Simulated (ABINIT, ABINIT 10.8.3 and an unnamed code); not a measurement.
## CdS (Greenockite): one GW calculation in two programs

Wanted: a cross-check of GW on CdS (Greenockite) between programs and kinds of potentials.

Method: PBE and many-body steps on it, plane waves, in ABINIT 10.8.3 and the unnamed code.

Report form: the programs' logs are mostly left out.

## Step 1: The structure

It takes space group P6_3mc (No. 186, hexagonal). The conventional cell has a = 4.137 Å, b = 4.137 Å, c = 6.714 Å, α = 90.00°, β = 90.00°, γ = 120.00°. Nearest to Cd lie 4 S at 2.52 to 2.53 Å. Nearest to S lie 4 Cd at 2.52 to 2.53 Å. Farther neighbours and most contacts between anions are not listed.

The cell and positions come from the Crystallography Open Database and are kept as given unless a step says otherwise.

## Step 2: Empty states on the mesh, 3×3×2 mesh, 420 bands

This step: ABINIT 10.8.3; DFT, PBE, plane waves, norm-conserving pseudopotentials.

The sums over transitions need many empty states on a uniform mesh; this step solves for them.

Contents of run.abi:

```
acell 3*1.0 Angstrom
rprim 
  4.137000000025 -0.000000000006 0.000000000000
  -2.068500000008 3.582747095481 0.000000000000
  0.000000000000 0.000000000000 6.714400000000
ntypat 2
znucl 48 16
natom 4
typat 1 1 2 2
xred 
  0.666666666667 0.333333333333 0.000000000000
  0.333333333333 0.666666666667 0.500000000000
  0.666666666667 0.333333333333 0.375000000000
  0.333333333333 0.666666666667 0.875000000000
pp_dirpath "pseudos"
pseudos "Cd.upf, S.upf"
ecut 47
ngkpt 3 3 2
nshiftk 1
shiftk 0 0 0
kptopt 1
chksymbreak 0
iscf -2
irdden 1
istwfk *1
nband 420
nbdbuf 38
tolwfr 1e-09
nstep 60
prtvol 0
indata_prefix "in"
outdata_prefix "out"
tmpdata_prefix "tmp"
```

The run is started by

```console
> OMP_NUM_THREADS=1 mpirun -n 4 abinit run.abi > log
```

This step gave:

```
gap                                                           : 1.219 eV
k of the valence top                                          : 0, 0, 0
k of the conduction bottom                                    : 0, 0, 0
least direct gap                                              : 1.219 eV
k points computed                                             : 6
lowest point of the top converged band, above the valence top : 126.2437 eV
```

On this mesh the gap is 1.219 eV.

The density comes from a self-consistent run that is not shown.

## Step 3: Screening, 3×3×2 mesh, 171 bands, screening to 141.5 eV

The RPA dielectric matrix is built and inverted for each q.

This step: RPA screening on PBE, plane waves, norm-conserving pseudopotentials.

run.abi: that of step 2 with these lines changed.

```diff
@@ -22,10 +22,11 @@
 chksymbreak 0
-iscf -2
-irdden 1
 istwfk *1
-nband 420
-nbdbuf 38
-tolwfr 1e-09
-nstep 60
-prtvol 0
+occopt 1
+irdwfk 1
+optdriver 3
+nband 171
+ecuteps 5.2
+inclvkb 2
+awtr 1
+symchi 1
 indata_prefix "in"
```

This step gave:

```yaml
eps_infinity_with_local_fields_on_this_mesh_along_the_program_s_q_direction: 13.17
the_same_without_local_fields: 13.95
plasma_frequency: 26.84 eV
plane_waves_in_the_screening_matrix: 379
```

Local fields lower ε∞ by 6 %. On a Γ-centred mesh this coarse the value itself is usually too large, while a short band sum pulls it down.

## Step 4: ABINIT, norm-conserving, Godby-Needs plasmon pole

The self-energy is evaluated for the states that the input lists, and the levels follow from it, in one-shot runs by the linearised quasiparticle equation.

This step: G0W0 on PBE, plane waves, norm-conserving pseudopotentials.

run.abi: that of step 3 with these lines changed.

```diff
@@ -25,8 +25,15 @@
 irdwfk 1
-optdriver 3
+optdriver 4
 nband 171
+gwcalctyp 0
+ecutsigx 47
+symsigma 1
+nkptgw 1
+kptgw 
+  0.0000000000 0.0000000000 0.0000000000
+bdgw 
+  25 28
 ecuteps 5.2
-inclvkb 2
-awtr 1
-symchi 1
+irdscr 1
+ppmodel 1
 indata_prefix "in"
```

Numbers from this step:

* G0W0 gap on the points computed: 2.067 eV
* starting gap on the mesh: 1.219 eV
* k of the valence top: 0, 0, 0
* k of the conduction bottom: 0, 0, 0
* Z at the valence top: 0.78
* Z at the conduction bottom: 0.814
* least direct G0W0 gap on the computed points: 2.067 eV

The gap on the mesh goes from 1.22 eV to 2.07 eV, a correction of +0.85 eV.

## Step 5: unnamed code, norm-conserving, Godby-Needs plasmon pole

This step: unnamed code; G0W0 on PBE, plane waves, norm-conserving pseudopotentials.

Now the one-shot GW correction: screening in the RPA, then the self-energy of the levels asked for.

Contents of input.yaml:

```yaml
crystal:
  lattice:
    - [4.137, 0.0, 0.0]
    - [-2.0685, 3.5827470955, 0.0]
    - [0.0, 0.0, 6.7144]
  atoms:
    - { symbol: Cd, position: [0.6666666667, 0.3333333333, 0.0] }
    - { symbol: Cd, position: [0.3333333333, 0.6666666667, 0.5] }
    - { symbol: S, position: [0.6666666667, 0.3333333333, 0.375] }
    - { symbol: S, position: [0.3333333333, 0.6666666667, 0.875] }
kpoints:
  mp_grid: { grid: [3, 3, 2] }
hamiltonian:
  xc: pbe
  pseudopotentials: { kind: nc, accuracy: standard }
scf:
  occupations: { method: fixed }
gw:
  n_empty_bands: 145
  ecut_chi: 141.5
  qp_bands: [v2, c2]
  qp_kpoints: [[0.0, 0.0, 0.0]]
  screening: { model: godby_needs }
  pair_densities: pseudo
  plasmon_pole_fit_frequency: 26.8414
basis:
  ecutwfc: 1278.94
```

The run is started by

```console
> dft run input.yaml --threads 4 --pin off --max-ram 14745MiB --backend cpu --events-out ev --progress --plain --runs-dir out
```

The job ended after 37 s (4 threads; peak memory 1.9 GiB; 2.3 min of CPU time).

Numbers from this step:

```yaml
g0w0_gap_on_the_points_computed: 2.017 eV
starting_gap_on_the_mesh: 1.198 eV
z_at_the_valence_top: 0.7757
z_at_the_conduction_bottom: 0.8083
k_of_the_valence_top: 0, 0, 0
k_of_the_conduction_bottom: 0, 0, 0
gap_by_the_linearised_equation: 2.020 eV
```

Against G0W0 in ABINIT (3×3×2 mesh, 171 bands, screening to 141.5 eV, Godby-Needs plasmon pole), the gap moves by −0.050 eV.

## Step 6: unnamed code, PAW, contour deformation

This step: G0W0 on PBE, plane waves, PAW.

input.yaml, the sections that differ from step 5:

```yaml
hamiltonian:
  xc: pbe
gw:
  n_empty_bands: 145
  ecut_chi: 141.5
  qp_bands: [v2, c2]
  qp_kpoints: [[0.0, 0.0, 0.0]]
  screening: { model: contour_deformation }
# crystal, kpoints, scf: as in step 5
# basis: removed
```

Run time: 19 s. Hardware: 4 threads; peak memory 0.8 GiB.

Numbers from this step:

```
G0W0 gap on the points computed : 1.806 eV
starting gap on the mesh        : 1.198 eV
Z at the valence top            : 0.7198
Z at the conduction bottom      : 0.7550
k of the valence top            : 0, 0, 0
k of the conduction bottom      : 0, 0, 0
gap by the linearised equation  : 1.816 eV
```

Against G0W0 in ABINIT (3×3×2 mesh, 171 bands, screening to 141.5 eV, Godby-Needs plasmon pole), the gap moves by −0.261 eV.

## Step 7: unnamed code, norm-conserving, contour deformation

This step: G0W0 on PBE, plane waves, norm-conserving pseudopotentials.

input.yaml: that of step 6 with these lines changed.

```diff
@@ -14,2 +14,3 @@
   xc: pbe
+  pseudopotentials: { kind: nc, accuracy: standard }
 scf:
@@ -22 +23,4 @@
   screening: { model: contour_deformation }
+  pair_densities: pseudo
+basis:
+  ecutwfc: 1278.94
```

The job ended after 44 s (4 threads; peak memory 1.9 GiB; 2.7 min of CPU time).

This step gave:

| Item | Value |
| --- | --- |
| G0W0 gap on the points computed | 1.959 eV |
| starting gap on the mesh | 1.198 eV |
| k of the valence top | 0, 0, 0 |
| k of the conduction bottom | 0, 0, 0 |
| gap by the linearised equation | 1.979 eV |

Against G0W0 in the unnamed code (3×3×2 mesh, 171 bands, screening to 141.5 eV, contour deformation), the gap moves by +0.153 eV.

## Step 8: Side by side

Times are wall times on the hardware named with each run, good to a factor of about two.

```
                                              run   mesh  bands  screening cutoff (eV)  DFT gap (eV)  gap on the mesh (eV)  direct (eV)  ε∞ used   time
ABINIT, norm-conserving, Godby-Needs plasmon pole  3×3×2    171                  141.5         1.219                 2.067        2.067    13.17      -
unnamed code, norm-conserving, Godby-Needs plasmon pole  3×3×2    171                  141.5         1.198                 2.017            -    12.71   37 s
                unnamed, PAW, contour deformation  3×3×2    171                  141.5         1.198                 1.806            -    12.72   19 s
    unnamed, norm-conserving, contour deformation  3×3×2    171                  141.5         1.198                 1.959            -    12.71   44 s
```

## Step 9: Outcome

* ABINIT, norm-conserving, Godby-Needs plasmon pole: 2.067 eV
* the unnamed code, norm-conserving, Godby-Needs plasmon pole: 2.017 eV
* the unnamed code, PAW, contour deformation: 1.806 eV
* the unnamed code, norm-conserving, contour deformation: 1.959 eV
* known limits: not at the basis limit; no spin-orbit coupling; coarse k mesh

**Reading.** The unnamed code, norm-conserving, Godby-Needs plasmon pole lies −0.050 eV from ABINIT, norm-conserving, Godby-Needs plasmon pole; the starts differ by −0.021 eV and the shifts by −0.029 eV. The unnamed code, PAW, contour deformation lies −0.261 eV from ABINIT, norm-conserving, Godby-Needs plasmon pole; the starts differ by −0.020 eV and the shifts by −0.240 eV. The unnamed code solves the quasiparticle equation for its root while ABINIT linearises it; linearised, the unnamed code gives 1.816 eV, −0.251 eV from ABINIT. The unnamed code, norm-conserving, contour deformation lies −0.108 eV from ABINIT, norm-conserving, Godby-Needs plasmon pole; the starts differ by −0.021 eV and the shifts by −0.088 eV. The unnamed code solves the quasiparticle equation for its root while ABINIT linearises it; linearised, the unnamed code gives 1.979 eV, −0.088 eV from ABINIT. Rows with PAW differ in potentials and in the treatment of core-valence exchange; only pairs with norm-conserving files and the same frequency model test the programs themselves. The unnamed code builds its density on the GW mesh itself and its time holds the whole chain; ABINIT read a density from a denser mesh. Bands and cutoff are finite, so the gap is not at the basis limit. The miss can reach some tenths of an eV and take either sign; the mesh is an error of its own. In the G0W0 runs levels were corrected at 1 k point alone, so a gap called «on the mesh» is the least over those, and an edge elsewhere would be missed. The 3×3×2 mesh is coarse for this cell (its supercell is 12 Å along the shortest edge). The RPA ε∞ on it, from the PBE start, is 11.61 and 13.26; such meshes misread the long-range screening, most where the gap is narrow. The many-body steps are scalar-relativistic: spin-orbit coupling is not in them.

[Paths, hosts, dates, memory and timing lines, banners, echoed tables and standing remarks are left out of the program output.]

[Logs are printed without paths, hosts, clocks, repeated set-up lines and the standing remarks that a program may print on its own settings, such as how far it seeks lower states.]

[Runs of the session that timed out or met a known fault of the program may be left out.]

[Hosts, paths, dates, database ids (printed as entryN), source tags and the programs' standing remarks are cut or masked in the printed files.]

[G0W0 gaps are taken among the corrected bands and points alone; a level outside them can change the order at an edge.]

[Where the unnamed code stands beside ABINIT at settings called matched, ABINIT's density can come from a denser mesh and the files from another edition; pairs whose starting gaps differed by over 0.03 eV were left out, so agreement reads better than it is.]
